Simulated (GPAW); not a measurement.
**Energy-loss spectra of CsBr at finite momentum**

What would EELS show for CsBr at finite q? The cell comes from an older database entry, whose edges can differ from later determinations, mostly by under a per cent.

Program: GPAW 26.7.0. Level of theory: DFT, PBE, plane-wave PAW (GPAW data sets), scalar-relativistic, RPA, finite momentum transfer. Results are calculated unless marked as measured.

The database entry behind the starting cell differs from later determinations by our own check (0.1 to 0.3 % short, probably kX units), so it need not match the best structure at ambient conditions.

## (1) Starting point

Symmetry: Pm-3m, No. 221, cubic system. Conventional cell: a = 4.286 Å, b = 4.286 Å, c = 4.286 Å, α = 90.00°, β = 90.00°, γ = 90.00°. Cs has 8 Br at 3.71 Å nearest. Nearest to Br lie 8 Cs at 3.71 Å. Farther neighbours and most contacts between anions are not listed.

## (2) Ground state

First the ground state: is it a metal or has it a gap?

This step: DFT, PBE, plane-wave PAW (GPAW data sets), scalar-relativistic, ground state (GPAW 26.7.0).

The input, gs.py:

```python
from ase import Atoms
from ase.dft.bandgap import bandgap
from gpaw import GPAW, PW, FermiDirac

atoms = Atoms(['Cs', 'Br'],
              cell=[[4.286000000000, 0.000000000000, 0.000000000000],
                    [0.000000000000, 4.286000000000, 0.000000000000],
                    [0.000000000000, 0.000000000000, 4.286000000000]],
              scaled_positions=[[0.000000000000, 0.000000000000, 0.000000000000],
                                [0.500000000000, 0.500000000000, 0.500000000000]],
              pbc=[True, True, True])
atoms.calc = GPAW(mode=PW(500), xc='PBE', kpts={'size': (5, 5, 5), 'gamma': True},
                  occupations=FermiDirac(0.05), maxiter=150, txt='gs.txt')
print('energy (eV)', atoms.get_potential_energy())
print('Fermi level (eV)', atoms.calc.get_fermi_level())
print('valence electrons', atoms.calc.get_number_of_electrons())
print('gap (eV)', bandgap(atoms.calc, output=None)[0])
print('direct gap (eV)', bandgap(atoms.calc, direct=True, output=None)[0])
atoms.calc.write('gs.gpw')
```

Run with:

```console
$ OMP_NUM_THREADS=1 python gs.py
```

Numbers of over 12 decimals in the logs are rounded to 6 here.

The program printed:

```text
__  _  _
 | _ |_)|_||  |
 |__||  | ||/\| - 26.7.0

Versions:
  Python: 3.12.14
  ASE:    3.29.0
  Numpy:  2.5.5
  Scipy:  1.18.1
  Libxc:  7.0.0

Input parameters:
  mode=PW(ecut=500.0),
  kpts=MonkhorstPack(size=(5, 5, 5), gamma=True),
  maxiter=150,
  occupations=Occupations(name='fermi-dirac', width=0.05, fixmagmom=False),
  xc=XC(name='PBE')

Diagonalizing LCAO Hamiltonian
Converting LCAO to pw mode
[...]
|          1 |       -10.086 |     2.000 |
|          2 |        -4.105 |     2.000 |
[...]
|          7 |         2.268 |     2.000 |
|          8 |         6.798 |     0.000 |

Gap: 4.530 eV
Transition (v -> c):
  (s=0, k=0, n=7, [0.00, 0.00, 0.00]) -> (s=0, k=0, n=8, [0.00, 0.00, 0.00])
No difference between direct/indirect transitions

--- standard output ---
energy (eV) -5.963834
Fermi level (eV) 4.165117
valence electrons 16.0
gap (eV) 4.529795
direct gap (eV) 4.529795
[key lines of the parts left out:]
Converged in 9 steps
Free energy:      -5.963834
dipole moment: (-24.105569, -24.105569, -24.105569)  # |e|*Ang
```

Wall time 4.5 s (1 thread of Arm Neoverse V1, shared host); peak memory 0.14 GiB.

This step gave:

```
energy                 : -5.964 eV
Fermi energy           : 4.165 eV
gap on the k-mesh      : 4.530 eV
direct gap on the mesh : 4.530 eV
electrons              : 16
```

There is a gap, 4.53 eV on this mesh (points off the mesh can give less).

## (3) Bands for the response

The response needs many more empty bands than the density does.

This step: DFT, PBE, plane-wave PAW (GPAW data sets), scalar-relativistic, bands at fixed density (GPAW 26.7.0).

The input, nscf.py:

```python
from ase.dft.bandgap import bandgap
from gpaw import GPAW, FermiDirac

calc = GPAW('gs.gpw').fixed_density(kpts={'size': (8, 8, 8), 'gamma': True}, nbands=52, convergence={'bands': 46},
                                    occupations=FermiDirac(0.001), txt='nscf.txt')
print('gap (eV)', bandgap(calc, output=None)[0])
print('direct gap (eV)', bandgap(calc, direct=True, output=None)[0])
print('top band over the Fermi level (eV)', min(calc.get_eigenvalues(kpt=k)[45] for k in range(len(calc.get_ibz_k_points()))) - calc.get_fermi_level())
calc.write('full.gpw', mode='all')
```

Run with:

```console
$ OMP_NUM_THREADS=1 python nscf.py
```

The program printed:

```text
Diagonalizing LCAO Hamiltonian
Converting LCAO to pw mode
convergence criteria:
- Maximum integral of absolute [eigenst]ate change: 4e-08 eV^2 / valence electron
maximum number of iterations: 150

SCF iterations
|iter     |      energy | eigst |  dens |
|iter:   1||             | +3.85 |       |
|iter:   2||             | +2.57 |       |
|iter:   3||             | +1.54 |       |
[...]
|iter:  13||             | -6.68 |       |
|iter:  14||             | -7.21 |       |
|iter:  15||             | -7.73c|       |
SCF steps: 15
  __  _  _
 | _ |_)|_||  |
 |__||  | ||/\| - 26.7.0

Versions:
  Python: 3.12.14
  ASE:    3.29.0
  Numpy:  2.5.5
  Scipy:  1.18.1
  Libxc:  7.0.0

Input parameters:
  mode=PW(ecut=500.0),
  convergence={'bands': 46},
  gpts=array([24, 24, 24]),
  kpts=MonkhorstPack(size=(8, 8, 8), gamma=True),
  maxiter=150,
  nbands=52,
  occupations=Occupations(name='fermi-dirac', width=0.001, fixmagmom=False),
  parallel={},
  xc=XC(name='PBE')

--- standard output ---
gap (eV) 4.529795
direct gap (eV) 4.529795
top band over the Fermi level (eV) 29.518754
```

It took 85 s on 1 thread; peak memory 0.22 GiB.

## (4) Loss at finite momentum

The inverse dielectric function at finite momentum is what electrons and inelastic X-rays measure.

This step: DFT, PBE, plane-wave PAW (GPAW data sets), scalar-relativistic, RPA, finite momentum transfer (GPAW 26.7.0).

The input, eels.py:

```python
import numpy as np
from gpaw.response.df import DielectricFunction

df = DielectricFunction('full.gpw', frequencies={'type': 'nonlinear', 'domega0': 0.03, 'omega2': 8},
                        ecut=60,
                        eta=0.15,
                        nbands=46,
                        txt='df.txt')
for i, q_c in enumerate([[0.1250000000, 0.0000000000, 0.0000000000], [0.2500000000, 0.0000000000, 0.0000000000], [0.5000000000, 0.0000000000, 0.0000000000]]):
    df.get_eels_spectrum(xc='RPA', q_c=np.array(q_c), filename=f'eels_{i}.csv')
```

Run with:

```console
$ OMP_NUM_THREADS=1 python eels.py
```

The program printed:

```text
Using integrator: PointIntegrator
NonLinearFrequencyDescriptor(from 0.000 to 54.352 eV, 476 points)
Nonperiodic BCs:  [False False False]
Using integrator: PointIntegrator
NonLinearFrequencyDescriptor(from 0.000 to 54.352 eV, 476 points)
Nonperiodic BCs:  [False False False]

Calculating chi0 body with:
    Ground state adapter containing:
    Number of spins: 1
    Number of kpoints: 512
    Number of irreducible kpoints: 35
    Number of completely occupied states: 8
    Number of partially occupied states: 8

    Linear response parametrization:
    q_c: [0.125, 0.0, 0.0]
    Number of frequency points: 476
    Planewave cutoff: 60.0
    Number of bands: 46
    Number of planewaves: 81
    Broadening (eta): 0.15

Integrating chi0 body.

Symmetries of q_c:
    Direct symmetries (Uq -> q): 8
    Indirect symmetries (TUq -> q): 0
In total 8 allowed symmetries.

120 groups of equivalent kpoints. 76.5625% reduction.

Integral kind: spectral function
```

Wall time 36 s (1 thread); peak memory 0.4 GiB.

This step gave:

```
centre of weight of the strongest loss peak in the window : 22.05 eV
```

The loss function −Im 1/ε(q,E) has structure finer than the step of the table below, so its rows give means over 1 eV, whole bins alone (the curve runs from 0 to 29.5 eV). Peaks (eV: height): q = 0.18 Å⁻¹ 9.8: 0.678, 17.4: 1.38, 21.1: 1.50, 23.2: 1.29, 25.6: 0.875; q = 0.37 Å⁻¹ 10.0: 0.704, 17.3: 1.29, 21.1: 1.37, 23.0: 1.25, 25.8: 0.893; q = 0.73 Å⁻¹ 10.0: 0.605, 17.1: 0.953, 21.0: 1.07, 23.4: 1.14, 25.9: 0.940.

The momentum lies along (1.00, 0.00, 0.00); shown as far as the bands summed reach, 29 eV. Loss function −Im 1/ε(q,E) against energy loss; means over each step:

```
energy loss (eV)  q = 0.18 Å⁻¹  q = 0.37 Å⁻¹  q = 0.73 Å⁻¹
               1        9.6e-4        8.8e-4        7.1e-4
               2       0.00206       0.00189       0.00149
               3       0.00358       0.00322       0.00248
               4       0.00661       0.00547       0.00395
               5        0.0288        0.0170       0.00786
               6        0.0761        0.0639        0.0292
               7         0.196         0.166        0.0948
               8         0.227         0.208         0.170
               9         0.363         0.340         0.260
              10         0.619         0.616         0.518
              11         0.295         0.305         0.301
              12         0.223         0.208         0.199
              13         0.341         0.330         0.310
              14         0.511         0.485         0.419
              15         0.510         0.486         0.441
              16         0.463         0.473         0.492
              17         0.881         0.909         0.809
              18          1.07         0.932         0.704
              19         0.800         0.774         0.718
              20         0.931         0.933         0.816
              21          1.38          1.29          1.01
              22          1.14          1.10         0.927
              23          1.20          1.18          1.07
              24         0.918         0.938         0.898
              25         0.746         0.749         0.760
              26         0.809         0.843         0.894
              27         0.688         0.728         0.825
              28         0.679         0.697         0.780
```

## (5) What came out

| Quantity | Value |
| --- | --- |
| centre of weight of the strongest loss peak in the window (loss at finite momentum, q = 0.18 per Å) | 22.0 eV |

In words: At q = 0.18 Å⁻¹ the loss function has distinct maxima near 17.4 eV, 21.1 eV, 23.2 eV and 25.6 eV. Heights and fine structure depend on the k-mesh and the broadening typed. Spin-orbit coupling is left out although heavy atoms are present. The window ends at 29 eV, and stronger loss can lie above it. Excitons are missing, and the PBE gap shifts the onset of loss.

[Machine, clock and banner lines and Python warnings are left out of the logs.]

[Logs are printed without paths, hosts, clocks, repeated set-up lines and the standing remarks that a program may print on its own settings, such as how far it seeks lower states.]

[Hosts, paths, dates, database ids (printed as entryN), source tags and the programs' standing remarks are cut or masked in the printed files.]
